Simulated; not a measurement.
# The valence band of VGe3 as photoemission sees it, part 3 of 6

What would valence photoemission of VGe3 look like, and what sets its shape?

DFT, PBE, plane-wave PAW, default files, scalar-relativistic (the session's first sound run).

So far, pressure (GPa): step 2 (self-consistent run, DOS and bands) 28.5.

The database entry behind the starting cell is an old determination (1944), so it need not match the best structure at ambient conditions.

## 3. With spin–orbit coupling

This step: DFT, PBE, plane-wave PAW, default files, with spin-orbit coupling.

Spin–orbit coupling splits and shifts levels of heavy atoms, so the bands are solved again with spinors.

input.yaml reads:

```yaml
crystal:
  lattice:
    - [4.768, 0.0, 0.0]
    - [0.0, 4.768, 0.0]
    - [0.0, 0.0, 4.768]
  atoms:
    - { symbol: Ge, position: [0.0, 0.5, 0.25] }
    - { symbol: Ge, position: [0.0, 0.5, 0.75] }
    - { symbol: Ge, position: [0.5, 0.25, 0.0] }
    - { symbol: Ge, position: [0.75, 0.0, 0.5] }
    - { symbol: Ge, position: [0.5, 0.75, 0.0] }
    - { symbol: Ge, position: [0.25, 0.0, 0.5] }
    - { symbol: V, position: [0.5, 0.5, 0.5], spin: 2.0, spin_axis: [0, 0, 1] }
    - { symbol: V, position: [0.0, 0.0, 0.0], spin: 2.0, spin_axis: [0, 0, 1] }
magnetization:
  noncollinear: true
  spin_orbit: true
kpoints:
  mp_grid: { grid: [8, 8, 8] }
  band_path:
    path:
      - [[0.0, 0.0, 0.0], [0.0, 0.5, 0.0], [0.5, 0.5, 0.0], [0.0, 0.0, 0.0], [0.5, 0.5, 0.5], [0.0, 0.5, 0.0]]
      - [[0.5, 0.5, 0.5], [0.5, 0.5, 0.0]]
    npoints: 15
scf:
  occupations: { method: fermi_dirac, width: 0.05 }
  n_extra_bands: 40
hamiltonian:
  xc: pbe
  pseudopotentials: { kind: paw_fr }
output:
  forces: true
  stress: true
  dos:
    projected: true
    de: 0.05
    e_range: [-30, 12]
    nscf_kmesh: { grid: [12, 12, 12] }
    method: { smearing: { sigma: 0.08, scheme: gaussian } }
  fatbands: true
```

Launch:

```bash
> dft run input.yaml --threads 4 --pin off --max-ram 12288MiB --backend cpu --events-out ev --progress --plain --runs-dir out
```

Numbers of over 12 decimals in the logs are rounded to 6 here.

Log:

```text
Warning: output.stress: scf.convergence.dr2_threshold = 1e-7 eV (the SCF's general default) is looser than the 8e-10 eV advised for a printed stress (1e-10 eV for each atom of the cell: 8). What an SCF threshold leaves in a stress goes as its square root, and in the free energy as the threshold itself, and one threshold admits the most on a small cell: [figures from the program's tests cut] Set scf.convergence.dr2_threshold to 8e-10 eV or tighter. The threshold is an SCF's pass mark: one that does not reach it within its budget of iterations ends unconverged, or closes short of it on a stop that the run arms, and scf.convergence.dr2_threshold's page says what that costs each kind of run
[...]
Crystal: 8 atoms, lattice volume = 108.395 Å³
Basis set: ecut = 420 eV, 2103 PW (Γ), exchange–correlation on 64×64×64 points (8 copies of the dense FFT grid, shifted against one another)
Bands: 150, of which v1, the nominal top of the filled ones, is band 110 counted from 1 (109 counted from 0)
Symmetry: 8 space group operations + 8 with time reversal
[...]
k-points: 75 of 512 (time reversal used)
Projection manifold: j_resolved (fully-relativistic pseudo-atomic orbitals)
[...]
Starting moments: Σ|m| = 4 μB on 2 of 8 sites
[...]
SCF iter   1: F=—  HF=-31592.516083 eV  |F-HF|=—  |Δ(HF+E_count)|=         —  Δρ=6.00e-2  dr2=6.28e0  dr2_m=8.94e-1  ethr=3.10e-3  |M|=2.67e0 ∫|m|=3.19e0 μB  |m|>n=0.0e0 m-floor=0.0e0 τ_xc=0.0e0 mc-row=0.0e0  β_m=0.30  ⟨swp⟩=5.0  Hψ=45109  notcnv=0  defer=653
[...]
spin=Noncollinear: Kerker preconditioning applied to the charge; magnetization (m_x, m_y, m_z) channels mix plain (no charge-response kernel on spin).
SCF iter   2: F=—  HF=-31592.116629 eV  |F-HF|=—  |Δ(HF+E_count)|=   3.99e-1  Δρ=5.18e-2  dr2=9.05e-1  dr2_m=6.66e-1  ethr=3.10e-3  |M|=2.68e0 ∫|m|=3.07e0 μB  |m|>n=0.0e0 m-floor=0.0e0 τ_xc=5.8e-4 mc-row=0.0e0  β_m=0.30  ⟨swp⟩=2.0  Hψ=13971  notcnv=0  defer=2014
[...]
SCF iter   7: F=—  HF=-31592.055886 eV  |F-HF|=—  |Δ(HF+E_count)|=   1.11e-2  Δρ=1.28e-2  dr2=4.55e-5  dr2_m=4.06e-2  ethr=3.30e-7  |M|=2.64e0 ∫|m|=2.97e0 μB  |m|>n=0.0e0 m-floor=0.0e0 τ_xc=1.1e-3 mc-row=0.0e0  β_m=0.30  ⟨swp⟩=2.0  Hψ=19055  notcnv=0  defer=2028
[...]
spin-set hold released at iteration 7 (site moments contracting): the magnetisation degrees of freedom join the quasi-Newton model from the next iteration; the mixer history was flushed
SCF iter   8: F=—  HF=-31592.062703 eV  |F-HF|=—  |Δ(HF+E_count)|=   6.82e-3  Δρ=9.89e-3  dr2=5.34e-5  dr2_m=2.43e-2  ethr=4.14e-8  |M|=2.64e0 ∫|m|=2.95e0 μB  |m|>n=0.0e0 m-floor=0.0e0 τ_xc=1.1e-3 mc-row=0.0e0  β_m=0.64  ⟨swp⟩=2.4  Hψ=19123  notcnv=0  defer=2026
[...]
SCF iter  15: F=-31592.072633 eV  HF=-31592.072633 eV  |F-HF|=3.32e-9  |Δ(HF+E_count)|=   5.19e-9  Δρ=1.67e-6  dr2=3.75e-9  dr2_m=3.14e-11  ethr=1.94e-11  |M|=2.61e0 ∫|m|=2.88e0 μB  |m|>n=0.0e0 m-floor=0.0e0 τ_xc=1.4e-3 mc-row=0.0e0  ⟨swp⟩=1.0  Hψ=28818  notcnv=0
SCF 1 converged in 15 iterations: F = -31592.072633 eV  dr2 = 3.75e-9
[...]
NSCF: frozen V_eff on 92 k-points
[...]
SCF converged after 15 iterations
an eigenvalue changed by more than its tolerance at an iteration that met the thresholds in force, so the SCF went on 1 time: the last check found none over its tolerance
Magnetization: |M| = 2.6123 μB,  M = (+0.0000, -0.0000, +2.6123) μB
Absolute magnetization: 2.8725 μB (∫|m|, with the PAW one-centre terms)
  site 0: m = (-0.0000, -0.0000, -0.0033) μB, |m| = 0.0033 μB  (R = 0.98 Å)
  site 1: m = (+0.0000, +0.0000, -0.0033) μB, |m| = 0.0033 μB  (R = 0.98 Å)
  site 2: m = (-0.0000, -0.0000, -0.0033) μB, |m| = 0.0033 μB  (R = 0.98 Å)
  site 3: m = (-0.0000, +0.0000, -0.0033) μB, |m| = 0.0033 μB  (R = 0.98 Å)
  site 4: m = (-0.0000, -0.0000, -0.0033) μB, |m| = 0.0033 μB  (R = 0.98 Å)
  site 5: m = (+0.0000, +0.0000, -0.0033) μB, |m| = 0.0033 μB  (R = 0.98 Å)
  site 6: m = (-0.0000, -0.0000, +1.0934) μB, |m| = 1.0934 μB  (R = 1.10 Å)
  site 7: m = (-0.0000, +0.0000, +1.0934) μB, |m| = 1.0934 μB  (R = 1.10 Å)
Free energy (F): -31592.072633 eV
[...]
Internal energy: -31592.034105 eV  (E = F + TS)
E sigma→0 (E₀):  -31592.053369 eV
Entropy (-TS):   -0.038527 eV (-4.816 meV/atom)
Fermi energy:    16.905938 eV
[...]
--- Forces (eV/Å), atoms counted from 1 ---
  atom   1  Ge     0.00000000     0.00000000     0.00000000
  atom   2  Ge     0.00000000     0.00000000     0.00000000
  atom   3  Ge    -0.00000000    -0.00025604     0.00000000
  atom   4  Ge    -0.00025604     0.00000000     0.00000000
  atom   5  Ge     0.00000000     0.00025604     0.00000000
  atom   6  Ge     0.00025604    -0.00000000     0.00000000
  atom   7  V      0.00000000     0.00000000     0.00000000
  atom   8  V      0.00000000     0.00000000     0.00000000
  max |Σ_I F_I| component: 1.39e-17 eV/Å
--- Stress (GPa, compression-positive) ---
       28.459166       0.000000       0.000000
        0.000000      28.459166       0.000000
        0.000000       0.000000      28.444473
  P = ⅓ Tr σ = 28.4543 GPa (284.543 kbar)
--- Band table (eV; the first three rows and the last of 75) ---
  k-point 0: bands = [... 106 lower, 15.9050, 15.9218, 15.9392, 16.8656, 16.8863, 16.9059, 17.5895, 17.6260, ... 36 higher]
  k-point 1: bands = [... 106 lower, 15.8177, 15.9560, 15.9890, 16.6957, 16.7473, 16.8973, 16.9380, 17.0176, ... 36 higher]
  k-point 2: bands = [... 106 lower, 16.2639, 16.2659, 16.3033, 16.3741, 16.6312, 16.7968, 17.0094, 17.0421, ... 36 higher]
  k-point 74: bands = [... 106 lower, 16.9714, 16.9714, 16.9750, 16.9750, 16.9783, 16.9783, 18.9969, 18.9969, ... 36 higher]
```

It took 7.2 min on 4 threads of AMD EPYC 9R14 (Zen 4), shared host; peak memory 3.5 GiB; 29 min of CPU time.

Numbers from this step:

```
free energy             : -31592.0726 eV
energy at zero smearing : -31592.0534 eV
smearing term TS        : 0.03853 eV
magnetization           : 2.612 μB
absolute magnetization  : 2.873 μB
symmetry operations     : 8
pressure                : 28.45 GPa
DOS at the Fermi level  : 4.969 states/eV/cell
```

The electronic bands at the labelled points (eV, zero at the Fermi level; # counts the bands kept):

```
          point    #31    #32    #33    #34    #35   #36   #37   #38
              Γ  -1.00  -0.99  -0.97  -0.04  -0.02  0.00  0.68  0.72
0.53 of the way  -0.57  -0.56  -0.50  -0.50  -0.10  0.08  0.14  0.15
              X  -0.35  -0.35   0.03   0.03   0.37  0.37  1.16  1.17
0.53 of the way  -0.46  -0.42  -0.33  -0.21   0.55  0.68  1.04  1.05
              M  -0.52  -0.34   0.14   0.16   0.60  0.82  0.85  0.89
0.53 of the way  -0.79  -0.75  -0.51  -0.50   0.03  0.09  0.17  0.27
              Γ  -1.00  -0.99  -0.97  -0.04  -0.02  0.00  0.68  0.72
0.47 of the way  -0.69  -0.67  -0.66  -0.50  -0.49  0.20  0.23  0.23
              R   0.06   0.06   0.07   0.07   0.07  0.07  2.09  2.09
0.47 of the way  -0.55  -0.55  -0.21  -0.21   0.49  0.49  0.70  0.71
              X  -0.35  -0.35   0.03   0.03   0.37  0.37  1.16  1.17
      jump to R   0.06   0.06   0.07   0.07   0.07  0.07  2.09  2.09
0.47 of the way  -0.52  -0.52   0.33   0.37   0.38  0.40  1.14  1.34
              M  -0.52  -0.34   0.14   0.16   0.60  0.82  0.85  0.89
```

Of the projections kept (Ge s, Ge p, V s, V d, not projected), the largest for each band there; the rest of the weight can lie on other orbitals:

```
point       #31       #32        #33        #34        #35        #36        #37        #38
    Γ  V d 0.84  V d 0.84   V d 0.84   V d 0.78   V d 0.78   V d 0.78  Ge p 0.87  Ge p 0.87
    X  V d 0.59  V d 0.59  Ge p 0.66  Ge p 0.66  Ge p 0.50  Ge p 0.50   V d 0.66   V d 0.85
    M  V d 0.93  V d 0.98   V d 0.74   V d 0.75   V d 0.91   V d 0.97  Ge p 0.65  Ge p 0.66
    Γ  V d 0.84  V d 0.84   V d 0.84   V d 0.78   V d 0.78   V d 0.78  Ge p 0.87  Ge p 0.87
    R  V d 0.67  V d 0.67   V d 0.68   V d 0.68   V d 0.68   V d 0.68  Ge p 0.64  Ge p 0.64
    X  V d 0.59  V d 0.59  Ge p 0.66  Ge p 0.66  Ge p 0.50  Ge p 0.50   V d 0.66   V d 0.85
```

The DOS has structure finer than the step of the table below, so its rows give means over 2 eV, whole bins alone (the curve runs from -27.1 to 7.38 eV). Peaks (eV: height): total -25.2: 116, -24.6: 146; Ge 4p -2.8: 3.04, 5.0: 2.97, 6.0: 3.91, 6.3: 3.22; V 3d -0.5: 5.36, 0.5: 3.30, 1.5: 3.56, 2.0: 3.92; Ge 4s -10.9: 1.21, -10.4: 1.37, -9.9: 1.19, -7.0: 1.40; V 4p* 3.1: 0.350, 4.6: 0.537, 5.7: 0.523, 6.5: 0.523.

* holds the states left over by the projection beside any projected weight of its own. Table of DOS by E, zero at the Fermi level; means over each step; values in states/eV/cell:

```
E (eV)    total    Ge 4p     V 3d    Ge 4s    V 4p*     V 4s    Ge 3d
   -26     12.0  0.00934  0.00214  0.00445  0.00105  0.00145     12.0
   -24     18.0   0.0124  0.00308  0.00406  0.00126  0.00146     18.0
   -22        0        0        0        0        0        0        0
   -20        0        0        0        0        0        0        0
   -18        0        0        0        0        0        0        0
   -16  0.00285   8.2e-5        0  0.00179   8.7e-7   9.7e-4        0
   -14    0.734    0.197  0.00288    0.416  0.00372    0.113  0.00104
   -12     1.37    0.532   0.0292    0.748   0.0146   0.0410  0.00303
   -10     1.62    0.668   0.0982    0.815   0.0120   0.0200  0.00353
    -8     1.78    0.803    0.119    0.809   0.0151   0.0360  0.00327
    -6     1.95     1.21    0.192    0.478   0.0224   0.0393  0.00347
    -4     3.02     1.95    0.536    0.413   0.0495   0.0614  0.00550
    -2     3.68     1.76     1.50    0.296   0.0788   0.0379  0.00584
     0     5.12     1.39     3.04    0.455    0.157   0.0627  0.00466
     2     4.90     1.36     2.58    0.672    0.203   0.0839  0.00356
     4     4.25     2.15     1.14    0.378    0.356    0.219  0.00283
     6     4.39     2.79    0.546    0.186    0.476    0.398  0.00189
```

Maxima picked by a test of local sharpness, so broad peaks and shoulders can be missing; peaks within 0.45 eV of a curve's cut are left out. Valence peaks, by row:

```
photon energy (eV)  binding energy (eV)  height (% of the maximum within 13 eV)  main shell  its share (%)
              21.2                10.55                                   8.441       Ge 4p          71.61
              21.2                  1.9                                   56.23        V 3d           73.3
              21.2                  0.6                                     100        V 3d          86.27
               150                 24.8                                    2293       Ge 3d          99.99
               150                 10.6                                   10.06       Ge 4s          31.36
               150                 7.05                                   10.51        V 3d          37.09
               150                 1.85                                   50.53        V 3d          89.65
               150                  0.6                                     100        V 3d          94.58
              1487                 24.8                                    4035       Ge 3d          99.97
              1487                12.15                                   62.28       Ge 4s          65.43
              1487                10.65                                   73.01       Ge 4s           64.9
              1487                 7.15                                   74.94       Ge 4s          64.82
              1487                 3.75                                   83.92       Ge 4p          62.21
              1487                 2.95                                    88.5       Ge 4p           67.6
              1487                    2                                    79.5       Ge 4p          55.19
              1487                 0.55                                     100       Ge 4p          38.85
              5415                 24.8                                   758.5       Ge 3d          99.82
              5415                12.15                                   82.08       Ge 4s           84.3
              5415                10.65                                   96.57       Ge 4s          83.33
              5415                  7.1                                     100       Ge 4s          82.82
              5415                  3.9                                   80.29       Ge 4p          48.49
              5415                    3                                   74.34       Ge 4p           61.4
              5415                    2                                   63.64       Ge 4p           52.8
              5415                 0.55                                   74.26       Ge 4s          50.64
              5950                 24.8                                   646.9       Ge 3d          99.79
              5950                12.15                                   82.15       Ge 4s          85.29
              5950                10.65                                   96.59       Ge 4s          84.35
              5950                  7.1                                     100       Ge 4s          83.85
              5950                  3.9                                   78.34       Ge 4s          49.77
              5950                    3                                   71.77       Ge 4p          59.98
              5950                 1.95                                   61.63       Ge 4p          50.72
              5950                 0.55                                   72.22       Ge 4s          52.72
```

Spectra as before, but with a recipe of its own (widths, and in some runs the light), which changes peak heights and what is resolved: Gaussian 0.6 eV, Lorentzian 0.05 eV plus 0.03 times the binding energy, unpolarised light, analyser at 54.7°, Fermi edge at 20 K; some photon energies differ too.

The two runs compared:

```
                               quantity  this run  base run  difference
DOS at the Fermi level (states/eV/cell)    4.9688    4.5224       0.446
```

[end of part 3 of 6]

[Logs are printed without paths, hosts, clocks, repeated set-up lines and the standing remarks that a program may print on its own settings, such as how far it seeks lower states.]

[Hosts, paths, dates, database ids (printed as entryN), source tags and the programs' standing remarks are cut or masked in the printed files.]

[Maps of the electrostatic potential energy from the program leave out the sawtooth potential of an applied field or a dipole correction, so their vacuum need not be flat; work functions include it.]

[Peak lists hold at most the 14 tallest peaks of each spectrum; further lines can be left out.]
